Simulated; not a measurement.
# LuSb (Fm-3m): heat capacity C_V against temperature, fitted and tested on a withheld row

System: LuSb (Fm-3m), 1 Lu and 1 Sb in the cell. Cell as run: a = 4.240, b = 4.240, c = 4.240 Å, angles 60.0, 60.0, 60.0°, 2 atoms. From the study “Lattice dynamics of LuSb (Fm-3m)”.

Method: DFT PBEsol, scalar-relativistic, plane waves, PAW; PAW set soft_1. Settings shared by all rows: cutoff 420 eV, 12×12×12 k-mesh, 4×4×4 q-mesh, Methfessel-Paxton occupations, smearing width 0.2 eV, PAW set soft 1. Spin-orbit coupling is left out, which can matter for the heavy elements here. These are harmonic frequencies at zero temperature: anharmonic shifts, linewidths and thermal expansion are left out.

Harmonic thermodynamic functions per atom, from the density of states. Interpolated from a 4×4×4 q mesh.

Results; the value marked ? is withheld:

| temperature (K) | heat capacity C_V (J/mol-atom/K) |
| --- | --- |
| 0 | 0.00 |
| 50 | 12.18 |
| 100 | 20.12 |
| 200 | 23.57 |
| 300 | 24.32 |
| 400 | ? |
| 500 | 24.71 |
| 600 | 24.78 |
| 700 | 24.82 |
| 800 | 24.85 |
| 900 | 24.87 |
| 1000 | 24.88 |

**Question.** Fit the rows given and predict the heat capacity C_V at temperature = 400 K.

**Law.** At high temperature the harmonic heat capacity approaches 3R as C_V = 3R (1 − Θ²/20T² + b/T⁴), a parabola in 1/T², with Θ the second-moment Debye temperature. Only rows above 0.85 × 3R are used. In symbols, C_V = c0 + c1 w + c2 w², w = 10⁴/T², with heat capacity C_V in J/mol-atom/K.

**Fit.** Least squares on 8 rows gives c0 = 24.9367, c1 = -5.6383 and c2 = 0.68916.

```
temperature (K)         w  computed     fit  computed − fit
            200      0.25     23.57  23.570           0.000
            300   0.11111     24.32  24.319           0.001
            500      0.04     24.71  24.712          -0.002
            600  0.027778     24.78  24.781          -0.001
            700  0.020408     24.82  24.822          -0.002
            800  0.015625     24.85  24.849           0.001
            900  0.012346     24.87  24.867           0.003
           1000      0.01     24.88  24.880           0.000
```

The intercept, 24.94, stands against 3R = 24.94 J/(mol K). From the linear term, Θ = √(−20 × 10⁴ c1 / c0) = 213 K.

**Prediction.** At temperature = 400 K, w = 0.0625, so the law predicts 24.587 J/mol-atom/K. The computed value is 24.59 J/mol-atom/K, within one unit of its last digit of the prediction. The row lies between fitted rows, so this is an interpolation. The miss is of the size of the rounding of the printed values.

Run time: 9.7 min on 4 threads of Arm Neoverse V1, shared host (DFPT phonons, PBEsol, LuSb, 2 atoms, k-mesh 12×12×12, cutoff 420 eV, q-mesh 4×4×4).

[Logs are printed without paths, hosts, clocks, repeated set-up lines and the standing remarks that a program may print on its own settings, such as how far it seeks lower states.]

[Hosts, paths, dates, database ids (printed as entryN), source tags and the programs' standing remarks are cut or masked in the printed files.]
